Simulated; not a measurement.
**KSbO3 (R-3): the host for defect calculations**

Before any defect goes in: KSbO3 (R-3) at rest, and how it screens a charge.

Program: an electronic-structure code. Level of theory: plane-wave PAW DFT, r2SCAN; relaxation of the host's cell and atoms, in the first sound run; inputs show where later runs differ. Results are calculated unless marked as measured.

### Step 1. The structure

The structure is trigonal, space group R-3 (No. 148). Conventional cell: a = 5.398 Å, b = 5.398 Å, c = 18.267 Å, α = 90.00°, β = 90.00°, γ = 120.00°. Nearest to K lie 6 O at 2.59 to 2.87 Å. Nearest to Sb lie 6 O at 2.00 to 2.02 Å. Nearest to O lie 2 Sb at 2.00 to 2.02 Å and 2 K at 2.59 to 2.87 Å. Farther neighbours and most contacts between anions are not listed.

### Step 2. Host cell relaxation

Cell and atoms are relaxed together, until forces and stress fall under their thresholds.

Input file cell/input.yaml:

```yaml
crystal:
  lattice:
    - [2.698911, 1.558217, 6.0891139]
    - [-2.698911, 1.558217, 6.0891139]
    - [0.0, -3.1164339, 6.0891139]
  atoms:
    - { symbol: K, position: [0.64183221, 0.64183221, 0.64183221] }
    - { symbol: K, position: [0.35816779, 0.35816779, 0.35816779] }
    - { symbol: Sb, position: [0.16389154, 0.16389154, 0.16389154] }
    - { symbol: Sb, position: [0.83610846, 0.83610846, 0.83610846] }
    - { symbol: O, position: [0.44276345, 0.03703455, 0.8331317] }
    - { symbol: O, position: [0.55723655, 0.96296545, 0.1668683] }
    - { symbol: O, position: [0.03703455, 0.8331317, 0.44276345] }
    - { symbol: O, position: [0.96296545, 0.1668683, 0.55723655] }
    - { symbol: O, position: [0.8331317, 0.44276345, 0.03703455] }
    - { symbol: O, position: [0.1668683, 0.55723655, 0.96296545] }
basis:
  ecutwfc: 500
  xc_grid: 2
hamiltonian:
  xc: r2scan
kpoints:
  mp_grid: { grid: [6, 6, 6] }
scf:
  occupations: { method: fixed }
  max_iter: 100
relax:
  f_tol: 0.005
  max_steps: 60
  cell: {}
output:
  forces: true
  stress: true
checkpoint:
  write: "../cell.run"
  compress: false
  write_wavefunctions: false
  write_every: 100000
```

The run is started by

```console
> dft run input.yaml --threads 4 --pin off --max-ram 6594MiB --backend cpu --events-out ev --progress --plain --runs-dir out
```

Numbers of over 12 decimals in the logs are rounded to 6 here.

Log:

```text
[... repeated set-up lines and file paths are left out, and long positions are rounded to six places ...]
Engine: dft, aarch64-unknown-linux-gnu
Pseudopotentials: kind: paw
Pseudopotential: K, paw, valence charge 9, recommended cutoff 500 eV (meta_gga), K.paw
Pseudopotential: Sb, paw, valence charge 15, recommended cutoff 500 eV (meta_gga), Sb.paw
Pseudopotential: O, paw, valence charge 6, recommended cutoff 500 eV (meta_gga), O.paw
Functional definition: r2SCAN
  parameter k0 = 0.174
  parameter k1 = 0.065
  parameter a1 = 4.9479
  exchange = r2scan_x(k0 = k0, k1 = k1, a1 = a1)
  correlation = r2scan_c
Crystal: 10 atoms, lattice volume = 153.646 Å³
Basis set: ecut = 500 eV, 3917 PW (Γ), exchange–correlation on 100×100×100 points (8 copies of the dense FFT grid, shifted against one another)
Bands: 52, of which v1, the nominal top of the filled ones, is band 42 counted from 1 (41 counted from 0)
Symmetry: 6 space group operations
Space group: R-3 (ITA 148), of the structure as read, at distance tolerance 5.4e-5 Å
k-points: 40 of 216
Non-local potential: K, projectors of the file, l = 0: 3, l = 1: 2, l = 2: 2
Non-local potential: Sb, projectors of the file, l = 0: 2, l = 1: 2, l = 2: 2, l = 3: 2
Non-local potential: O, projectors of the file, l = 0: 2, l = 1: 2, l = 2: 1
PAW form: soft (Blöchl's): semilocal exchange-correlation on the pseudo side does not see the compensation charge
PAW frozen core: K, regenerated for the run's functional (the file was generated under x = pbe(κ = 0.804, μ = 0.219515), c = pbe(β = 0.066725))
PAW frozen core: Sb, regenerated for the run's functional (the file was generated under x = pbe(κ = 0.804, μ = 0.219515), c = pbe(β = 0.066725))
PAW frozen core: O, regenerated for the run's functional (the file was generated under x = pbe(κ = 0.804, μ = 0.219515), c = pbe(β = 0.066725))
PAW one-centre angular grid: K, 302 points (default); XC on 160 Gauss nodes
PAW one-centre angular grid: Sb, 590 points (default); XC on 160 Gauss nodes
PAW one-centre angular grid: O, 302 points (default); XC on 160 Gauss nodes
Initial density: superposition of atomic densities (neutral atoms: chi_scale 0, normalization atom), corrected by the library's trained network
Initial wavefunctions: pseudopotential atomic-orbital guess
Functional: x = r2scan, c = r2scan; τ floored in thin density (d = 2e-4 eV/Å³)
SCF iter   1: F=—  HF=-19496.712352 eV  |F-HF|=—  |Δ(HF+E_count)|=         —  Δρ=8.29e-3  dr2=9.05e-2  dr2_τ=4.16e-1  ethr=1.77e-3  ⟨swp⟩=4.3  Hψ=8105  notcnv=0  defer=305
preconditioner: auto → Resta (q_TF=auto, 2.467 Å⁻¹)  ε∞=2.6  [insulator: Δε(μ)=3.663 eV  Ē_g=21.845 eV  n_scr=34 (ndim 8)  ℏωp=27.5 eV  f_vac=0.131  ε∞_Penn≈2.6]
SCF iter   2: F=—  HF=-19496.910306 eV  |F-HF|=—  |Δ(HF+E_count)|=   1.98e-1  Δρ=4.70e-3  dr2=1.84e-2  dr2_τ=1.76e-3  ethr=1.08e-4  ⟨swp⟩=3.0  Hψ=3763  notcnv=0  defer=320
SCF iter   3: F=—  HF=-19496.910268 eV  |F-HF|=—  |Δ(HF+E_count)|=   3.79e-5  Δρ=1.00e-3  dr2=9.76e-4  dr2_τ=1.61e-4  ethr=2.19e-5  ⟨swp⟩=3.0  Hψ=3098  notcnv=0  defer=280
automatic band count: iteration 3 solves 51 bands in place of 52: the levels show a gap, and the empty bands left out lie too high to hold charge; the band table lists the bands solved (type scf.n_extra_bands for more)
SCF iter   4: F=—  HF=-19496.910317 eV  |F-HF|=—  |Δ(HF+E_count)|=   4.86e-5  Δρ=1.79e-4  dr2=2.80e-5  dr2_τ=5.11e-6  ethr=1.16e-6  ⟨swp⟩=2.1  Hψ=3192  notcnv=0  defer=280
SCF iter   5: F=—  HF=-19496.910381 eV  |F-HF|=—  |Δ(HF+E_count)|=   6.44e-5  Δρ=5.28e-5  dr2=5.19e-6  dr2_τ=2.42e-7  ethr=3.33e-8  ⟨swp⟩=3.0  Hψ=3646  notcnv=0  defer=231
SCF iter   6: F=—  HF=-19496.910382 eV  |F-HF|=—  |Δ(HF+E_count)|=   2.49e-7  Δρ=1.77e-5  dr2=4.24e-7  dr2_τ=4.04e-8  ethr=6.18e-9  ⟨swp⟩=2.0  Hψ=3500  notcnv=0  defer=232
SCF iter   7: F=-19496.910382 eV  HF=-19496.910382 eV  |F-HF|=1.14e-8  |Δ(HF+E_count)|=   2.90e-8  Δρ=5.13e-6  dr2=4.91e-8  dr2_τ=1.05e-9  ethr=1.19e-10  ⟨swp⟩=5.0  Hψ=6963  notcnv=0
SCF 1 converged in 7 iterations: F = -19496.910382 eV  dr2 = 4.91e-8
  greatest PAW one-centre occupation: 0.995 electrons in one spin orbital (limit 2), on the Sb atom at site 3 (counted from 0), in its partial waves of l = 2
relax step   1: F+E_penalty+E_count = -19496.91038165 eV  Δ(F+E_penalty+E_count) = +0.000e0 eV  max|allowed force component| = 1.451e-2 eV/Å  Δτ_max = 0.0000 Å  P = +0.051 GPa  Ω = 153.646 Å³  (7 SCF iters, dr2 threshold 1.00e-7 eV, accepted)
[... the SCF cycles and remarks between the steps are left out from here to the last step ...]
relax step   2: F+E_penalty+E_count = -19496.91043008 eV  Δ(F+E_penalty+E_count) = -4.843e-5 eV  max|allowed force component| = 1.333e-2 eV/Å  Δτ_max = 0.0066 Å  P = -0.059 GPa  Ω = 154.164 Å³  energy of the carried Pulay correction = -1.875e-4 eV  (7 SCF iters, dr2 threshold 2.28e-8 eV, accepted)
relax step   3: F+E_penalty+E_count = -19496.91061065 eV  Δ(F+E_penalty+E_count) = -1.806e-4 eV  max|allowed force component| = 6.090e-3 eV/Å  Δτ_max = 0.0030 Å  P = -0.006 GPa  Ω = 153.949 Å³  energy of the carried Pulay correction = -1.098e-4 eV  (6 SCF iters, dr2 threshold 1.44e-8 eV, accepted)
relax step   4: F+E_penalty+E_count = -19496.91062742 eV  Δ(F+E_penalty+E_count) = -1.676e-5 eV  max|allowed force component| = 2.932e-3 eV/Å  Δτ_max = 0.0002 Å  P = -0.002 GPa  Ω = 153.931 Å³  energy of the carried Pulay correction = -1.032e-4 eV  (5 SCF iters, dr2 threshold 2.32e-9 eV, accepted)
Initial wavefunctions: pseudopotential atomic-orbital guess (no wavefunctions were taken with the density)
iter 1 solved again at ethr=1.14e-7 eV; its pass at ethr=3.10e-3 eV (dr2=9.54e-5 eV) is discarded
SCF iter   1: F=—  HF=-19496.910670 eV  |F-HF|=—  |Δ(HF+E_count)|=         —  Δρ=7.77e-6  dr2=5.71e-9  dr2_τ=1.76e-8  ethr=1.14e-7  ⟨swp⟩=3.0  Hψ=14136  notcnv=0  defer=320
eigensolver tolerance schedule: the retry pair's looser diagonalisation over-reported the residual by 16700.79 of it (diagonalisation noise at 1.58 of the residual, at the tolerance the schedule requests for it); [...]
SCF iter   2: F=—  HF=-19496.910720 eV  |F-HF|=—  |Δ(HF+E_count)|=   5.01e-5  Δρ=3.98e-6  dr2=1.52e-9  dr2_τ=8.48e-9  ethr=6.80e-12  ⟨swp⟩=3.2  Hψ=4383  notcnv=0  defer=312
SCF iter   3: F=—  HF=-19496.910720 eV  |F-HF|=—  |Δ(HF+E_count)|=   2.81e-8  Δρ=4.28e-7  dr2=1.15e-10  dr2_τ=6.74e-11  ethr=1.81e-12  ⟨swp⟩=2.0  Hψ=3658  notcnv=0  defer=312
SCF iter   4: F=-19496.910720 eV  HF=-19496.910720 eV  |F-HF|=3.64e-12  |Δ(HF+E_count)|=  1.46e-10  Δρ=1.25e-7  dr2=1.21e-11  dr2_τ=4.58e-12  ethr=1.00e-12  ⟨swp⟩=4.8  Hψ=6888  notcnv=0
SCF 5 converged in 4 iterations: F = -19496.910720 eV  dr2 = 1.21e-11
relax step   5: F+E_penalty+E_count = -19496.91071965 eV  Δ(F+E_penalty+E_count) = -9.223e-5 eV  max|allowed force component| = 2.938e-3 eV/Å  Δτ_max = 0.0000 Å  P = -0.002 GPa  Ω = 153.931 Å³  stress off target by 3.74e-3 GPa  SCF on the basis re-selected at this cell (its energy is not comparable with the rows above)  (4 SCF iters)
basis re-selected at this cell: Δ(F+E_penalty+E_count) = -9.223e-5 eV, ΔP = -0.000 GPa vs the last step (what re-selecting the basis moved, of the pressure what is left beyond the Pulay correction that the steps carried, after the strain that the cell walked [...]
SCF converged after 4 iterations
Free energy (F): -19496.910720 eV
Harris-Foulkes:  -19496.910720 eV  (|F-HF|=3.64e-12)
Internal energy: -19496.910720 eV  (E = F + TS)
E sigma→0 (E₀):  -19496.910720 eV
Fermi energy:    5.024986 eV
--- Per-component energies (eV) ---
  E_band       = -677.839755
  E_kinetic    = 1989.038335
  E_local      = -7785.041693  (includes V_loc(G=0)·N_el)
  E_nonlocal   = 1055.009158
  E_hartree    = 3260.122345
  E_xc         = -964.444354
  E_vxc        = -1214.512898  (∫ρ·V_xc dr)
  E_paw        = -11759.875344  (= ΣΔE_a)
  E_vpaw       = -1319.345228  (= ΣTr[D̂ρ^β])
  E_aug_tail   = 0.005974  (compensation charges beyond the density's cutoff)
  E_vtau       = 76.762147  (kinetic-family band-sum trace: ∫τ·v_τ [+ j·A + Jᵃ·Aᵃ] dr)
  E_ewald      = -5292.153199
  E_core_change = 0.428058  (= ΣΔE_core)
  E_smearing   = -0.000000  (= −TS)
  E_closure    = -0.000000  (closes the sum)
  Σ components = -19496.910720   (vs F -19496.910720, Δ=0.00e0)
--- Forces (eV/Å), atoms counted from 1 ---
  atom   1  K     -0.00000000    -0.00000000    -0.00078281
  atom   2  K      0.00000000     0.00000000     0.00078281
  atom   3  Sb    -0.00000000     0.00000000     0.00293790
  atom   4  Sb     0.00000000    -0.00000000    -0.00293790
  atom   5  O      0.00067413     0.00169248     0.00040762
  atom   6  O     -0.00067413    -0.00169248    -0.00040762
  atom   7  O      0.00112867    -0.00143005     0.00040762
  atom   8  O     -0.00112867     0.00143005    -0.00040762
  atom   9  O     -0.00180279    -0.00026243     0.00040762
  atom  10  O      0.00180279     0.00026243    -0.00040762
  max |Σ_I F_I| component: 4.34e-18 eV/Å
--- Stress (GPa, compression-positive) ---
       -0.003742      -0.000010       0.000000
        0.000010      -0.003742       0.000000
       -0.000000       0.000000       0.001208
  P = ⅓ Tr σ = -0.0021 GPa (-0.021 kbar)
--- Relaxed structure (4 steps of the walk, 4 accepted, 1 SCFs on fresh bases) ---
  F+E_penalty+E_count = -19496.91071965 eV   max|allowed force component| = 2.938e-3 eV/Å   (the final SCF, on the basis selected at the relaxed cell)
  cell:  # Å, volume = 153.9309 Å³
    - [2.698704, 1.558097, 6.101335]
    - [-2.698704, 1.558097, 6.101335]
    - [0, -3.116195, 6.101335]
  atoms:
    - { symbol: K, position: [0.641639, 0.641639, 0.641639] }
    - { symbol: K, position: [0.358361, 0.358361, 0.358361] }
    - { symbol: Sb, position: [0.163976, 0.163976, 0.163976] }
    - { symbol: Sb, position: [0.836024, 0.836024, 0.836024] }
    - { symbol: O, position: [0.442703, 0.037720, 0.833036] }
    - { symbol: O, position: [0.557297, 0.962280, 0.166964] }
    - { symbol: O, position: [0.037720, 0.833036, 0.442703] }
    - { symbol: O, position: [0.962280, 0.166964, 0.557297] }
    - { symbol: O, position: [0.833036, 0.442703, 0.037720] }
    - { symbol: O, position: [0.166964, 0.557297, 0.962280] }
```

The job ended after 31 s (4 threads of Arm Neoverse V2, shared host; peak memory 0.85 GiB).

The steps of the relaxation:

| step | energy less that of the first step (eV) | largest force component (eV/Å) | pressure (GPa) | volume (Å³) |
| --- | --- | --- | --- | --- |
| 1 | 0.0000 | 0.0145 | 0.05 | 153.65 |
| 2 | 0.0000 | 0.0133 | -0.06 | 154.16 |
| 3 | -0.0002 | 0.0061 | -0.01 | 153.95 |
| 4 | -0.0002 | 0.0029 | 0.00 | 153.93 |
| 5* | -0.0003 | 0.0029 | 0.00 | 153.93 |

Relaxation steps marked * repeat the geometry before them on a plane-wave basis chosen anew for their cell, so energy and pressure can jump there.

The run keeps the 6 symmetry operations that it works with, so distortions that break them were not tested.

| conventional cell, symmetrised | before | after | change |
| --- | --- | --- | --- |
| a (Å) | 5.398 | 5.397 | -0.0 % |
| b (Å) | 5.398 | 5.397 | -0.0 % |
| c (Å) | 18.267 | 18.304 | +0.2 % |
| volume (Å³/atom) | 15.36 | 15.39 | +0.2 % |

Numbers from this step:

```
pressure : -0.002092 GPa
```

The cell grew by 0.2 % in volume.

[end of part 1 of 2]

[Logs are printed without paths, hosts, clocks, repeated set-up lines and the standing remarks that a program may print on its own settings, such as how far it seeks lower states.]

[Hosts, paths, dates, database ids (printed as entryN), source tags and the programs' standing remarks are cut or masked in the printed files.]

[Runs of the host that timed out are not shown.]

[For some hosts the program warned that the k-mesh of the response run may be too coarse for force constants and the static dielectric constant; such warnings are not always shown.]
